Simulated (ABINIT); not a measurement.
BaH2 (P6_3/mmc), treated twice.

It takes space group P6_3/mmc (No. 194, hexagonal). The conventional cell has a = 4.462 Å, b = 4.462 Å, c = 6.055 Å, α = 90.00°, β = 90.00°, γ = 120.00°. Ba has 11 H at 2.58 to 3.03 Å nearest. Nearest to H lie 5 Ba at 2.58 to 3.03 Å and 6 H at 2.99 Å. H has 6 Ba at 2.99 Å and 8 H at 2.99 to 3.03 Å nearest. Farther neighbours are not listed.

```xyz
6
Lattice="4.4620 0.0000 0.0000 -2.2310 3.8642 0.0000 0.0000 0.0000 6.0553" Properties=species:S:1:pos:R:3 pbc="T T T"
Ba    2.2310    1.2881    4.5415
Ba    0.0000    2.5762    1.5138
H     0.0000    2.5762    4.5415
H     2.2310    1.2881    1.5138
H     0.0000    0.0000    3.0276
H     0.0000    0.0000    0.0000
```

The cell and positions are those that the Materials Project relaxed with its own functionals (PBE, PBE+U or r2SCAN), kept fixed. Spin-orbit coupling is left out unless a run names it.

The first (ABINIT, G0W0 on PBEsol, norm-conserving files, 3×3×2 mesh, 133 bands, screening to 108.8 eV, Godby-Needs plasmon pole) moved the gap on the mesh from 1.47 eV to 2.99 eV.

Question: What gap does the second give (ABINIT, self-consistent COHSEX on PBEsol, norm-conserving files, 3×3×2 mesh, 133 bands, screening to 108.8 eV, static, carried to self-consistency)?

4.12 eV, that is +1.13 eV from the first. The static self-energy lacks the factor Z, and iterating it weakens the screening, so it overshoots.

The 3×3×2 mesh is coarse for this cell, which bears on the long-range parts of exchange and screening.

In the updated screening the q = 0 part is built from Kohn-Sham bands under a rigid shift, the other q from the quasiparticle levels.

Measured cost of this study's runs, whether or not they are used above (ABINIT, PBEsol, BaH2, 6 atoms, cutoff 32 Ha), all on 4 MPI ranks of Arm Neoverse V2, shared host:

| run | k-mesh | bands | screening cutoff | frequencies | runs | wall time |
| --- | --- | --- | --- | --- | --- | --- |
| SCF | 6×6×4 | – | – | – | 1 | 20 s |
| states at fixed density | 3×3×2 | 145 | – | – | 1 | 41 s |
| screening | 3×3×2 | 133 | 4 Ha | plasmon pole | 1 | 15 s |
| G0W0 self-energy | 3×3×2 | 133 | 4 Ha | plasmon pole | 1 | 8.3 s |
| self-consistent COHSEX self-energy, one cycle | 3×3×2 | 133 | 4 Ha | – | 4 | 8.4 to 8.7 s each |
| screening, one cycle | 3×3×2 | 133 | 4 Ha | – | 6 | 7.7 to 8 s each |

Each time is that of one step. Some steps read the files of earlier runs, which need not all be listed here.

[Paths, hosts, dates, memory and timing lines, banners, echoed tables and standing remarks are left out of the program output.]

[Logs are printed without paths, hosts, clocks, repeated set-up lines and the standing remarks that a program may print on its own settings, such as how far it seeks lower states.]

[Runs of the session that timed out or met a known fault of the program may be left out.]

[Hosts, paths, dates, database ids (printed as entryN), source tags and the programs' standing remarks are cut or masked in the printed files.]

[G0W0 gaps are taken among the corrected bands and points alone; a level outside them can change the order at an edge.]

[Where the unnamed code stands beside ABINIT at settings called matched, ABINIT's density can come from a denser mesh and the files from another edition; pairs whose starting gaps differed by over 0.03 eV were left out, so agreement reads better than it is.]
